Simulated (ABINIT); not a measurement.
# Excitons of MoSe2 (P6_3/mmc): kernels and approximations, part 2 of 3

Aim: the absorption spectrum of MoSe2 (P6_3/mmc) with electron-hole interaction, and what each part of the kernel does.

ABINIT 10.8.3; PBE and many-body steps on it, plane waves. Known limits of the many-body steps: not at the basis limit; no spin-orbit coupling; coarse k mesh; bindings not settled in the k mesh.

So far. Step 5 (Excitons): The lowest state lies at 1.599 eV, 0.349 eV under the direct gap. Step 6 (Model screening): The lowest state lies at 1.699 eV, 0.249 eV under the direct gap.

The database entry behind the starting cell has ideal inner coordinates that were not refined, so it need not match the best structure at ambient conditions.

## Step 7: Empty states on the mesh, 6×6×2 mesh, 76 bands

This step: DFT, PBE, plane waves, norm-conserving pseudopotentials.

Contents of run.abi:

```
acell 3*1.0 Angstrom
rprim 
  3.287999999975 0.000000000006 0.000000000000
  -1.643999999993 2.847491527619 0.000000000000
  0.000000000000 0.000000000000 12.900000000000
ntypat 2
znucl 42 34
natom 6
typat 1 1 2 2 2 2
xred 
  0.333333333333 0.666666666667 0.250000000000
  0.666666666667 0.333333333333 0.750000000000
  0.333333333333 0.666666666667 0.625000000000
  0.666666666667 0.333333333333 0.125000000000
  0.333333333333 0.666666666667 0.875000000000
  0.666666666667 0.333333333333 0.375000000000
pp_dirpath "pseudos"
pseudos "Mo.upf, Se.upf"
ecut 48
ngkpt 6 6 2
nshiftk 1
shiftk 0 0 0
kptopt 1
chksymbreak 0
iscf -2
irdden 1
istwfk *1
nband 76
nbdbuf 6
tolwfr 1e-09
nstep 60
prtvol 0
indata_prefix "in"
outdata_prefix "out"
tmpdata_prefix "tmp"
```

Started as:

```bash
OMP_NUM_THREADS=1 mpirun -n 8 abinit run.abi > log
```

Numbers of over 12 decimals in the logs are rounded to 6 here.

What it wrote:

```text
.Version 10.8.3 of ABINIT. v10.8.2 released Aug 2026.

 Symmetries : space group P6_3/m m c (#194); Bravais hP (primitive hexag.)
[... echo of the input left out ...]
== DATASET  1 ==================================================================
-   mpi_nproc: 8, omp_nthreads: 1 (-1 if OMP is not activated)

--- !DatasetInfo
iteration_state: {dtset: 1, }
dimensions: {natom: 6, nkpt: 14, mband: 76, nsppol: 1, nspinor: 1, nspden: 1, mpw: 12975, }
cutoff_energies: {ecut:  48.0, pawecutdg:  -1.0, }
[...]
0.27096    0.27239    0.27239    0.29986    0.30735    0.33952    0.42825    0.42825
   0.43012    0.43012    0.43865    0.43865    0.44508    0.44508    0.53039    0.54501
   0.62956    0.63666    0.64522    0.70832
 prteigrs : prtvol=0 or 1, do not print more k-points.

== END DATASET(S) ==============================================================
================================================================================

 -outvars: echo values of variables after computation  --------
            nband          76
             nkpt          14
          spgroup         194
 [... the other variables as echoed above ...]

 Calculation completed.
```

Elapsed: 69 s, on 8 MPI ranks of Arm Neoverse V1, shared host; peak memory 0.95 GiB.

This step gave:

| Item | Value |
| --- | --- |
| gap | 0.8933 eV |
| k of the valence top | 0, 0, 0 |
| k of the conduction bottom | 0.3333, 0.3333, 0 |
| least direct gap | 1.376 eV |
| k points computed | 14 |
| lowest point of the top converged band, above the valence top | 2.793 eV |

On this mesh the gap is 0.893 eV.

## Step 8: k mesh (6×6×2)

This step: Bethe-Salpeter equation on PBE with a scissors shift, plane waves, norm-conserving pseudopotentials.

Changes to run.abi since step 7:

```diff
@@ -24,10 +24,21 @@
 chksymbreak 0
-iscf -2
+istwfk *1
+occopt 1
+irdwfk 1
+optdriver 99
+bs_calctype 1
+mbpt_sciss 0.572 eV
+bs_loband 61
+nband 64
+bs_exchange_term 1
+bs_coulomb_term 21
+bs_coupling 0
+bs_algorithm 1
+bs_freq_mesh 0 5 0.05 eV
+zcut 0.1 eV
+ecuteps 3
+ecutwfn 24
+inclvkb 2
+mdf_epsinf 18.62
 irdden 1
-istwfk *1
-nband 76
-nbdbuf 6
-tolwfr 1e-09
-nstep 60
-prtvol 0
 indata_prefix "in"
```

What it wrote:

```text
.Version 10.8.3 of ABINIT. v10.8.2 released Aug 2026.

 Symmetries : space group P6_3/m m c (#194); Bravais hP (primitive hexag.)
[... echo of the input left out ...]
== DATASET  1 ==================================================================
-   mpi_nproc: 8, omp_nthreads: 1 (-1 if OMP is not activated)

--- !DatasetInfo
iteration_state: {dtset: 1, }
dimensions: {natom: 6, nkpt: 14, mband: 64, nsppol: 1, nspinor: 1, nspden: 1, mpw: 4600, }
cutoff_energies: {ecut:  24.0, pawecutdg:  -1.0, }
electrons: {nelect:   1.24000000E+02, charge:   0.00000000E+00, occopt:   1.00000000E+00, tsmear:   1.00000000E-02, }

 Exciton: Calculation of dielectric properties by solving the Bethe-Salpeter equation
 in frequency domain and reciprocal space on a transitions basis set.
 Based on a program developed by L. Reining, V. Olevano, F. Sottile,
 S. Albrecht, and G. Onida. Incorporated in ABINIT by M. Giantomassi.

.Using double precision arithmetic ; gwpc =  8

[... cell and pseudopotentials left out ...]
--------------------------------------------------------------------------------

 ==== K-mesh for the wavefunctions ====
 Number of points in the irreducible wedge :    14
[... list of points left out ...]
 Together with 24 symmetry operations and time-reversal symmetry
 yields    72 points in the full Brillouin Zone.

 ==== Q-mesh for the screening function ====
 Number of points in the irreducible wedge :    14
[... list of points left out ...]
 Together with 24 symmetry operations and time-reversal symmetry
 yields    72 points in the full Brillouin Zone.

 vcoul_init : cutoff-mode = AUXILIARY_FUNCTION
 q-points for optical limit:   1
     1)      0.000010    0.000020    0.000030
 setmesh: FFT mesh size selected  =    20x   20x   80
[...]
average of density, n =  0.151022
 r_s =    1.1649
 omega_plasma =   37.4866 [eV]

. Writing resonant excitonic Hamiltonian on file out_BSR; file size=   0.00 [Gb].
 Direct diagonalization of the resonant excitonic Hamiltonian, Matrix size= 288
. Using LAPACK sequential version.
 Excitonic eigenvalues in eV up to n=   32
   1.84213   1.84220   1.84335   1.84338   1.94288   1.94289   1.94367   1.94370
   1.96134   1.96135   1.96144   1.96145   2.03437   2.03437   2.03640   2.03641
   2.62309   2.62368   2.62850   2.63172   2.63395   2.63444   2.64476   2.64517
   2.64831   2.64844   2.65066   2.66019   2.66636   2.66876   2.67070   2.67096

 First excitonic eigenvalue=    1.84 [eV]
 Last  excitonic eigenvalue=    3.94 [eV]

 GW  direct gap       1.95  0.00 [eV]
 EXC direct gap       1.84  0.00 [eV]
 EXC binding energy   0.11  0.00 [eV]

 Excitonic eigenvalues up to the GW energy gap [eV]
  1 (  1.84  0.00)
  2 (  1.84  0.00)
  3 (  1.84  0.00)
[...]
7 (  1.94  0.00)
  8 (  1.94  0.00)

 Macroscopic dielectric function:
 omega [eV] <KS_RPA_nlf>  <GW_RPA_nlf>  <BSE>
   0.0000   5.2828   0.0000   4.3265   0.0000   4.5416   0.0000
   0.0500   5.2857   0.0121   4.3278   0.0052   4.5431   0.0064
   0.1000   5.2947   0.0244   4.3317   0.0104   4.5479   0.0128
[...]
0.4000   5.4851   0.1093   4.4115   0.0441   4.6465   0.0549
   0.4500   5.5431   0.1272   4.4349   0.0504   4.6756   0.0629

 Writing KS-RPA macroscopic dielectric function without local fields to file: out_RPA_NLF_MDF
 Writing GW-RPA macroscopic dielectric function without local fields to file: out_GW_NLF_MDF
 Writing EXC Macroscopic dielectric function to file: out_EXC_MDF

== END DATASET(S) ==============================================================
================================================================================

 -outvars: echo values of variables after computation  --------
           etotal      0.0000000000E+00
            nband          64
             nkpt          14
          spgroup         194
 [... the other variables as echoed above ...]

 Calculation completed.
```

Run time: 15 s. Hardware: 8 MPI ranks; peak memory 2.5 GiB; 2 min of CPU time.

Numbers from this step:

```yaml
direct_gap_of_the_transition_levels: 1.948 eV
transitions_in_the_window: 288
first_strong_exciton_over_a_fiftieth_of_the_strongest_listed: 1.842 eV
lowest_state: 1.842 eV
binding_of_the_lowest_state_below_the_direct_gap: 0.1059 eV
coulomb_term_of_one_mesh_cell: 0.1068 eV
```

The binding is 0.99 times the screened Coulomb term of one mesh cell (0.11 eV), so it is not shown settled.

The lowest state lies at 1.842 eV, 0.106 eV under the direct gap.

Mean over the three Cartesian directions of q; broadening 0.1 eV; transition window only. Limits: finite bands, cutoff and mesh; no spin-orbit coupling; exciton not shown settled in the k mesh. The ε₂ by photon energy; read off at these points:

```csv
photon energy (eV),BSE,no electron-hole interaction,"Kohn-Sham, no shift"
0.00,0,0,0
0.15,0.0194,0.0157,0.0370
0.25,0.0329,0.0266,0.0634
0.40,0.0549,0.0441,0.109
0.55,0.0807,0.0641,0.169
0.70,0.113,0.0881,0.256
0.80,0.139,0.107,0.341
0.95,0.191,0.144,0.558
1.10,0.269,0.195,1.06
1.20,0.347,0.241,1.91
1.35,0.541,0.347,6.35
1.50,0.968,0.540,9.52
1.60,1.64,0.781,5.49
1.75,5.26,1.67,2.17
1.85,10.3,3.53,1.85
1.90,10.1,5.40,1.94
2.05,4.80,9.82,3.61
2.15,2.55,6.50,7.30
2.30,1.87,2.37,9.78
2.45,2.87,1.89,15.9
2.55,5.65,2.46,13.0
2.70,10.5,6.36,7.75
2.85,12.2,9.41,3.32
2.95,13.9,13.1,3.40
3.10,9.88,13.9,3.78
3.25,3.88,8.91,1.43
3.40,2.95,3.55,0.716
3.50,3.88,3.28,0.495
3.65,1.91,4.21,0.331
3.80,0.934,1.60,0.242
3.90,0.596,1.01,0.203
4.05,0.370,0.536,0.160
4.20,0.264,0.353,0.130
4.30,0.218,0.283,0.115
4.45,0.171,0.214,0.0960
4.60,0.138,0.169,0.0816
4.75,0.114,0.137,0.0702
4.85,0.101,0.121,0.0638
5.00,0.0861,0.101,0.0557
```

The window of bands is narrower than in the first exciton run, so this row is not like for like with it.

## Step 9: Empty states on the mesh, 9×9×2 mesh, 76 bands

This step: DFT, PBE, plane waves, norm-conserving pseudopotentials.

Changes to run.abi since step 8:

```diff
@@ -19,3 +19,3 @@
 ecut 48
-ngkpt 6 6 2
+ngkpt 9 9 2
 nshiftk 1
@@ -24,21 +24,10 @@
 chksymbreak 0
+iscf -2
+irdden 1
 istwfk *1
-occopt 1
-irdwfk 1
-optdriver 99
-bs_calctype 1
-mbpt_sciss 0.572 eV
-bs_loband 61
-nband 64
-bs_exchange_term 1
-bs_coulomb_term 21
-bs_coupling 0
-bs_algorithm 1
-bs_freq_mesh 0 5 0.05 eV
-zcut 0.1 eV
-ecuteps 3
-ecutwfn 24
-inclvkb 2
-mdf_epsinf 18.62
-irdden 1
+nband 76
+nbdbuf 6
+tolwfr 1e-09
+nstep 60
+prtvol 0
 indata_prefix "in"
```

What it wrote:

```text
.Version 10.8.3 of ABINIT. v10.8.2 released Aug 2026.

 Symmetries : space group P6_3/m m c (#194); Bravais hP (primitive hexag.)
[... echo of the input left out ...]
== DATASET  1 ==================================================================
-   mpi_nproc: 8, omp_nthreads: 1 (-1 if OMP is not activated)

--- !DatasetInfo
iteration_state: {dtset: 1, }
dimensions: {natom: 6, nkpt: 24, mband: 76, nsppol: 1, nspinor: 1, nspden: 1, mpw: 12986, }
cutoff_energies: {ecut:  48.0, pawecutdg:  -1.0, }
[...]
0.27096    0.27239    0.27239    0.29986    0.30735    0.33952    0.42825    0.42825
   0.43012    0.43012    0.43865    0.43865    0.44508    0.44508    0.53039    0.54501
   0.62956    0.63666    0.64522    0.70832
 prteigrs : prtvol=0 or 1, do not print more k-points.

== END DATASET(S) ==============================================================
================================================================================

 -outvars: echo values of variables after computation  --------
            nband          76
             nkpt          24
          spgroup         194
 [... the other variables as echoed above ...]

 Calculation completed.
```

Wall time 93 s (8 MPI ranks); peak memory 1.1 GiB; 12 min of CPU time.

Numbers from this step:

* gap: 0.8933 eV
* k of the valence top: 0, 0, 0
* k of the conduction bottom: 0.3333, 0.3333, 0
* least direct gap: 1.376 eV
* k points computed: 24
* lowest point of the top converged band, above the valence top: 2.740 eV

On this mesh the gap is 0.893 eV.

## Step 10: k mesh (9×9×2)

This step: Bethe-Salpeter equation on PBE with a scissors shift, plane waves, norm-conserving pseudopotentials.

Changes to run.abi since step 9:

```diff
@@ -24,10 +24,21 @@
 chksymbreak 0
-iscf -2
+istwfk *1
+occopt 1
+irdwfk 1
+optdriver 99
+bs_calctype 1
+mbpt_sciss 0.572 eV
+bs_loband 61
+nband 64
+bs_exchange_term 1
+bs_coulomb_term 21
+bs_coupling 0
+bs_algorithm 1
+bs_freq_mesh 0 5 0.05 eV
+zcut 0.1 eV
+ecuteps 3
+ecutwfn 24
+inclvkb 2
+mdf_epsinf 18.62
 irdden 1
-istwfk *1
-nband 76
-nbdbuf 6
-tolwfr 1e-09
-nstep 60
-prtvol 0
 indata_prefix "in"
```

What it wrote:

```text
.Version 10.8.3 of ABINIT. v10.8.2 released Aug 2026.

 Symmetries : space group P6_3/m m c (#194); Bravais hP (primitive hexag.)
[... echo of the input left out ...]
== DATASET  1 ==================================================================
-   mpi_nproc: 8, omp_nthreads: 1 (-1 if OMP is not activated)

--- !DatasetInfo
iteration_state: {dtset: 1, }
dimensions: {natom: 6, nkpt: 24, mband: 64, nsppol: 1, nspinor: 1, nspden: 1, mpw: 4598, }
cutoff_energies: {ecut:  24.0, pawecutdg:  -1.0, }
[...]
Writing KS-RPA macroscopic dielectric function without local fields to file: out_RPA_NLF_MDF
 Writing GW-RPA macroscopic dielectric function without local fields to file: out_GW_NLF_MDF
 Writing EXC Macroscopic dielectric function to file: out_EXC_MDF

== END DATASET(S) ==============================================================
================================================================================

 -outvars: echo values of variables after computation  --------
           etotal      0.0000000000E+00
            nband          64
             nkpt          24
          spgroup         194
 [... the other variables as echoed above ...]

 Calculation completed.
```

Run time: 32 s. Hardware: 8 MPI ranks; peak memory 3.9 GiB.

Numbers from this step:

```yaml
direct_gap_of_the_transition_levels: 1.948 eV
transitions_in_the_window: 648
first_strong_exciton_over_a_fiftieth_of_the_strongest_listed: 1.865 eV
lowest_state: 1.865 eV
binding_of_the_lowest_state_below_the_direct_gap: 0.08339 eV
coulomb_term_of_one_mesh_cell: 0.08151 eV
```

The binding is 1.0 times the screened Coulomb term of one mesh cell (0.08 eV), so it is not shown settled.

The lowest state lies at 1.865 eV, 0.083 eV under the direct gap.

The window of bands is narrower than in the first exciton run, so this row is not like for like with it.

## Step 11: Empty states on the mesh, 12×12×4 mesh, 76 bands

This step: DFT, PBE, plane waves, norm-conserving pseudopotentials.

Changes to run.abi since step 10:

```diff
@@ -19,3 +19,3 @@
 ecut 48
-ngkpt 9 9 2
+ngkpt 12 12 4
 nshiftk 1
@@ -24,21 +24,10 @@
 chksymbreak 0
+iscf -2
+irdden 1
 istwfk *1
-occopt 1
-irdwfk 1
-optdriver 99
-bs_calctype 1
-mbpt_sciss 0.572 eV
-bs_loband 61
-nband 64
-bs_exchange_term 1
-bs_coulomb_term 21
-bs_coupling 0
-bs_algorithm 1
-bs_freq_mesh 0 5 0.05 eV
-zcut 0.1 eV
-ecuteps 3
-ecutwfn 24
-inclvkb 2
-mdf_epsinf 18.62
-irdden 1
+nband 76
+nbdbuf 6
+tolwfr 1e-09
+nstep 60
+prtvol 0
 indata_prefix "in"
```

What it wrote:

```text
.Version 10.8.3 of ABINIT. v10.8.2 released Aug 2026.

 Symmetries : space group P6_3/m m c (#194); Bravais hP (primitive hexag.)
[... echo of the input left out ...]
== DATASET  1 ==================================================================
-   mpi_nproc: 8, omp_nthreads: 1 (-1 if OMP is not activated)

--- !DatasetInfo
iteration_state: {dtset: 1, }
dimensions: {natom: 6, nkpt: 57, mband: 76, nsppol: 1, nspinor: 1, nspden: 1, mpw: 12988, }
cutoff_energies: {ecut:  48.0, pawecutdg:  -1.0, }
[...]
0.27096    0.27239    0.27239    0.29986    0.30735    0.33952    0.42825    0.42825
   0.43012    0.43012    0.43865    0.43865    0.44508    0.44508    0.53039    0.54501
   0.62956    0.63666    0.64522    0.70832
 prteigrs : prtvol=0 or 1, do not print more k-points.

== END DATASET(S) ==============================================================
================================================================================

 -outvars: echo values of variables after computation  --------
            nband          76
             nkpt          57
          spgroup         194
 [... the other variables as echoed above ...]

 Calculation completed.
```

The job ended after 3.9 min (8 MPI ranks; peak memory 1.6 GiB).

Numbers from this step:

* gap: 0.8933 eV
* k of the valence top: 0, 0, 0
* k of the conduction bottom: 0.3333, 0.3333, 0
* least direct gap: 1.376 eV
* k points computed: 57
* lowest point of the top converged band, above the valence top: 2.687 eV

On this mesh the gap is 0.893 eV.

## Step 12: k mesh (12×12×4)

This step: Bethe-Salpeter equation on PBE with a scissors shift, plane waves, norm-conserving pseudopotentials.

Changes to run.abi since step 11:

```diff
@@ -24,10 +24,21 @@
 chksymbreak 0
-iscf -2
+istwfk *1
+occopt 1
+irdwfk 1
+optdriver 99
+bs_calctype 1
+mbpt_sciss 0.572 eV
+bs_loband 61
+nband 64
+bs_exchange_term 1
+bs_coulomb_term 21
+bs_coupling 0
+bs_algorithm 1
+bs_freq_mesh 0 5 0.05 eV
+zcut 0.1 eV
+ecuteps 3
+ecutwfn 24
+inclvkb 2
+mdf_epsinf 18.62
 irdden 1
-istwfk *1
-nband 76
-nbdbuf 6
-tolwfr 1e-09
-nstep 60
-prtvol 0
 indata_prefix "in"
```

What it wrote:

```text
.Version 10.8.3 of ABINIT. v10.8.2 released Aug 2026.

 Symmetries : space group P6_3/m m c (#194); Bravais hP (primitive hexag.)
[... echo of the input left out ...]
== DATASET  1 ==================================================================
-   mpi_nproc: 8, omp_nthreads: 1 (-1 if OMP is not activated)

--- !DatasetInfo
iteration_state: {dtset: 1, }
dimensions: {natom: 6, nkpt: 57, mband: 64, nsppol: 1, nspinor: 1, nspden: 1, mpw: 4610, }
cutoff_energies: {ecut:  24.0, pawecutdg:  -1.0, }
[...]
Writing KS-RPA macroscopic dielectric function without local fields to file: out_RPA_NLF_MDF
 Writing GW-RPA macroscopic dielectric function without local fields to file: out_GW_NLF_MDF
 Writing EXC Macroscopic dielectric function to file: out_EXC_MDF

== END DATASET(S) ==============================================================
================================================================================

 -outvars: echo values of variables after computation  --------
           etotal      0.0000000000E+00
            nband          64
             nkpt          57
          spgroup         194
 [... the other variables as echoed above ...]

 Calculation completed.
```

Elapsed: 4.4 min, on 8 MPI ranks; peak memory 8.4 GiB.

This step gave:

| Quantity | Value |
| --- | --- |
| direct gap of the transition levels | 1.948 eV |
| transitions in the window | 2304 |
| first strong exciton (over a fiftieth of the strongest listed) | 1.894 eV |
| lowest state | 1.894 eV |
| binding of the lowest state below the direct gap | 0.05404 eV |
| Coulomb term of one mesh cell | 0.05341 eV |

The binding is 1.0 times the screened Coulomb term of one mesh cell (0.05 eV), so it is not shown settled.

The lowest state lies at 1.894 eV, 0.054 eV under the direct gap.

Mean over the three Cartesian directions of q; broadening 0.1 eV; transition window only. Limits: finite bands, cutoff and mesh; no spin-orbit coupling; exciton not shown settled in the k mesh. ε₂ against photon energy; read off at these points:

```csv
photon energy (eV),BSE,no electron-hole interaction,"Kohn-Sham, no shift"
0.00,0,0,0
0.20,0.0204,0.0177,0.0376
0.40,0.0425,0.0367,0.0805
0.60,0.0682,0.0586,0.136
0.80,0.101,0.0857,0.220
1.00,0.145,0.122,0.374
1.20,0.213,0.174,0.805
1.40,0.330,0.259,2.75
1.60,0.593,0.428,2.93
1.80,1.65,0.953,6.37
2.00,3.78,2.99,6.30
2.20,4.80,2.98,10.1
2.35,8.13,5.80,12.9
2.40,7.61,7.10,14.3
2.45,6.77,7.76,15.4
2.60,8.53,6.23,11.8
2.80,13.1,10.6,7.97
2.95,14.4,13.7,4.10
3.00,13.3,15.1,3.41
3.05,11.7,15.3,2.91
3.20,8.99,11.4,1.31
3.40,3.86,6.97,0.607
3.60,1.92,3.13,0.365
3.80,0.749,1.15,0.249
4.00,0.417,0.563,0.182
4.20,0.276,0.349,0.139
4.40,0.199,0.241,0.109
4.60,0.150,0.178,0.0881
4.80,0.118,0.137,0.0725
5.00,0.0947,0.109,0.0605
```

The window of bands is narrower than in the first exciton run, so this row is not like for like with it.

## Step 13: Triplet (no exchange term)

Changes to run.abi since step 12:

```diff
@@ -19,3 +19,3 @@
 ecut 48
-ngkpt 12 12 4
+ngkpt 3 3 1
 nshiftk 1
@@ -30,6 +30,6 @@
 mbpt_sciss 0.572 eV
-bs_loband 61
-nband 64
-bs_exchange_term 1
-bs_coulomb_term 21
+bs_loband 56
+nband 70
+bs_exchange_term 0
+bs_coulomb_term 11
 bs_coupling 0
@@ -41,4 +41,3 @@
 inclvkb 2
-mdf_epsinf 18.62
-irdden 1
+irdscr 1
 indata_prefix "in"
```

What it wrote:

```text
.Version 10.8.3 of ABINIT. v10.8.2 released Aug 2026.

 Symmetries : space group P6_3/m m c (#194); Bravais hP (primitive hexag.)
[... echo of the input left out ...]
== DATASET  1 ==================================================================
-   mpi_nproc: 8, omp_nthreads: 1 (-1 if OMP is not activated)

--- !DatasetInfo
iteration_state: {dtset: 1, }
dimensions: {natom: 6, nkpt: 3, mband: 70, nsppol: 1, nspinor: 1, nspden: 1, mpw: 4586, }
cutoff_energies: {ecut:  24.0, pawecutdg:  -1.0, }
[...]
Writing KS-RPA macroscopic dielectric function without local fields to file: out_RPA_NLF_MDF
 Writing GW-RPA macroscopic dielectric function without local fields to file: out_GW_NLF_MDF
 Writing EXC Macroscopic dielectric function to file: out_EXC_MDF

== END DATASET(S) ==============================================================
================================================================================

 -outvars: echo values of variables after computation  --------
           etotal      0.0000000000E+00
            nband          70
             nkpt           3
          spgroup         194
 [... the other variables as echoed above ...]

 Calculation completed.
```

Wall time 14 s (8 MPI ranks); peak memory 1.1 GiB; 1.9 min of CPU time.

The lowest triplet lies at 1.488 eV; without spin-orbit coupling triplets are dark, so no spectrum is read.

(Continued in part 3 of 3.)

[Paths, hosts, dates, memory and timing lines, banners, echoed tables and standing remarks are left out of the program output.]

[Logs are printed without paths, hosts, clocks, repeated set-up lines and the standing remarks that a program may print on its own settings, such as how far it seeks lower states.]

[Runs of the session that timed out or met a known fault of the program may be left out.]

[Hosts, paths, dates, database ids (printed as entryN), source tags and the programs' standing remarks are cut or masked in the printed files.]

[G0W0 gaps are taken among the corrected bands and points alone; a level outside them can change the order at an edge.]

[Where the unnamed code stands beside ABINIT at settings called matched, ABINIT's density can come from a denser mesh and the files from another edition; pairs whose starting gaps differed by over 0.03 eV were left out, so agreement reads better than it is.]
